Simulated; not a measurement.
# Angle-resolved view of trilayer T-MgI2, part 3 of 5

How far below the vacuum do the levels of trilayer T-MgI2 lie, and where along the normal do they sit? Spin–orbit coupling is left out of the bands unless a step names it.

DFT, LDA, plane-wave PAW, default files, scalar-relativistic (the session's first sound run).

So far, gap on the k-mesh (eV): step 2 (the crystal that the slab is cut from) 3.33.

## Step 4: Layer-resolved bands, DOS and potential (continued)

From the valence-band maximum. Table of planar mean, electrostatic potential by z:

```
z (Å)  planar mean, electrostatic potential (eV)
    0                                       6.30
    1                                       6.30
    2                                       6.30
    3                                       6.30
    4                                       6.30
    5                                       6.29
    6                                       6.22
    7                                       4.76
    8                                     -0.335
    9                                      -1.58
   10                                      -4.21
   11                                      -1.68
   12                                    -0.0209
   13                                       5.14
   14                                     -0.339
   15                                      -1.86
   16                                      -4.57
   17                                      -1.84
   18                                     -0.460
   19                                       4.83
   20                                       1.27
   21                                     -0.994
   22                                      -2.69
   23                                      -1.43
   24                                     -0.315
   25                                       3.42
   26                                       6.15
   27                                       6.29
   28                                       6.30
   29                                       6.30
   30                                       6.30
   31                                       6.30
   32                                       6.30
```

Shapes are the site's partial DOS without matrix elements, which overweights lines from ligand s bands. Table of intensity, Mg L2,3 by emission energy less the core level's binding energy, zero at the valence-band maximum; read off at these points:

```
emission energy less the core level's binding energy (eV)  intensity, Mg L2,3 (% of the unpolarised maximum)
                                                   -14.00                                              0.828
                                                   -13.50                                               1.87
                                                   -13.00                                               6.79
                                                   -12.50                                               20.9
                                                   -12.00                                               28.6
                                                   -11.50                                               16.4
                                                   -11.00                                               5.01
                                                   -10.50                                               1.52
                                                   -10.00                                              0.747
                                                    -9.50                                              0.485
                                                    -9.00                                              0.364
                                                    -8.50                                              0.304
                                                    -8.00                                              0.278
                                                    -7.50                                              0.280
                                                    -7.00                                              0.308
                                                    -6.50                                              0.376
                                                    -6.00                                              0.517
                                                    -5.50                                              0.857
                                                    -5.00                                               2.54
                                                    -4.50                                               18.6
                                                    -4.00                                               75.6
                                                    -3.64                                               99.7
                                                    -3.50                                               93.9
                                                    -3.00                                               42.8
                                                    -2.50                                               16.1
                                                    -2.00                                               9.86
                                                    -1.50                                               6.95
                                                    -1.00                                               5.37
                                                    -0.50                                               2.22
                                                     0.00                                              0.608
                                                     0.50                                              0.233
                                                     1.00                                              0.139
```

Sums over each group's atoms; left-over states aren't shared out by site. Site centres, by row:

```
       group  element  shell  occupied states  centre of occupied part (eV)  centre up to the window's top (eV)
     layer 1        I     5s            1.959                        -11.45                              -11.17
     layer 1        I     5p            5.606                        -1.797                              -1.481
     layer 2       Mg     3s           0.6404                        -5.469                              0.7366
     layer 3        I     5s            1.959                        -11.48                               -11.2
     layer 3        I     5p            5.602                        -1.883                              -1.577
      middle       Mg     3s           0.6422                        -5.476                               0.719
other layers        I     5s            7.835                        -11.47                               -11.2
other layers        I     5p            22.41                        -1.864                              -1.554
other layers       Mg     3s           0.6404                        -5.469                              0.7366
```

Window up to 6.6 eV. Shell moments, by row:

```
element  shell  occupied states an atom  centre of occupied part (eV)  rms width of occupied part (eV)  centre up to the window's top (eV)  rms width up to the window's top (eV)
      I     5s                    1.959                        -11.47                            1.476                              -11.19                                  2.549
      I     5p                    5.603                        -1.856                            1.234                              -1.546                                  1.831
     Mg     3s                    0.641                        -5.471                            3.732                              0.7307                                  5.234
     Mg    3p*                   0.2343                        -2.028                            1.693                               5.399                                  1.743
```

Shapes are the site's partial DOS without matrix elements, which overweights lines from ligand s bands. Emission peaks, by row:

```
   line  energy (eV)  height (%)
Mg L2,3       -12.07       29.02
Mg L2,3       -3.666         100
```

Recipe: projected DOS times atomic cross section and asymmetry factor (unpolarised light, 90° from the beam), occupied states only, Fermi edge at 300 K, a Lorentzian width of 0.05 eV growing by 0.03 eV per eV of binding energy, and a resolution of 0.45 eV. Each atom is damped by exp[−depth/(λ cos θ)], θ = 45° from the normal, λ from the universal curve. Curves are cut 10 eV under the photon energy, above any shell that the free atom's threshold puts out of reach, or at the lower edge of the window: 10.5 eV at 21.2 eV, 14.4 eV at 40.8 eV, 14.4 eV at 1486.7 eV, 14.4 eV at 5950 eV and 14.4 eV at 9251.7 eV. A star in tables and legends marks shells that hold the states left over by the projection (1.5 % of the filled ones), a stand-in for orbitals that the files don't project on. Matrix elements of the solid and inelastic losses aren't modelled, nor non-dipole terms, which matter above 3 keV.

Share of each shell in the spectrum's area (%), by photon energy:

```
shell  21.2 eV  40.8 eV  1486.7 eV  5950 eV  9251.7 eV
 I 5s      0.0      8.5       31.4     41.0       47.3
 I 5p     99.7     88.9       67.7     58.5       52.3
Mg 3s      0.3      2.2        1.0      0.5        0.4
```

Regions along c: top from 21.6 to 28.0 Å, middle from 13.7 to 18.5 Å.

States with weight above 0.08 nearest the zero at K of the zone, within the window kept, -4.1 to 6.9 eV (levels that the program groups as degenerate share a row):

```
E (eV)  weight, total  weight, top  weight, middle
 -3.52           1.00         0.22            0.37
 -3.25           2.00         0.18            0.98
 -2.98           2.00         0.52            0.10
 -2.69           2.00         0.51            0.69
 -2.55           1.00         0.17            0.45
 -2.28           1.00         0.27            0.02
 -2.07           1.00         0.13            0.44
 -1.47           2.00         0.41            0.64
 -0.99           2.00         0.58            0.10
 -0.58           2.00         0.27            0.79
```

States with weight above 0.08 nearest the zero at Γ of the zone, within the window kept, -4.1 to 6.9 eV (levels that the program groups as degenerate share a row):

```
E (eV)  weight, total  weight, top  weight, middle
 -2.94           1.00         0.25            0.32
 -1.51           1.00         0.22            0.26
 -0.80           2.00         0.11            1.16
 -0.74           1.00         0.28            0.07
 -0.71           2.00         0.39            0.15
 -0.61           2.00         0.44            0.63
 -0.43           2.00         0.46            0.92
 -0.33           2.00         0.57            0.08
 -0.28           2.00         0.28            0.78
  0.00           1.00         0.14            0.37
```

States with weight above 0.08 nearest the zero at M of the zone, within the window kept, -4.1 to 6.9 eV (levels that the program groups as degenerate share a row):

```
E (eV)  weight, total  weight, top  weight, middle
 -1.78           1.00         0.29            0.10
 -1.65           1.00         0.25            0.04
 -1.50           1.00         0.23            0.35
 -1.32           1.00         0.27            0.24
 -1.09           1.00         0.20            0.21
 -0.97           1.00         0.20            0.43
 -0.86           1.00         0.23            0.16
 -0.86           1.00         0.15            0.42
 -0.76           1.00         0.27            0.03
 -0.60           1.00         0.12            0.45
```

The largest force component on a free atom is 0.102 eV/Å. The relaxation held a dispersion term that this run leaves out, so the two needn't agree; the term doesn't enter the levels.

The run (SCF, states at listed k-points and DOS, LDA, MgI2, 9 atoms, k-mesh 6×6×1, cutoff 420 eV) took 36 s on 4 threads of Arm Neoverse V1, shared host.

[end of part 3 of 5]

[Logs are printed without paths, hosts, clocks, repeated set-up lines and the standing remarks that a program may print on its own settings, such as how far it seeks lower states.]

[Hosts, paths, dates, database ids (printed as entryN), source tags and the programs' standing remarks are cut or masked in the printed files.]

[Maps of the electrostatic potential energy from the program leave out the sawtooth potential of an applied field or a dipole correction, so their vacuum need not be flat; work functions include it.]
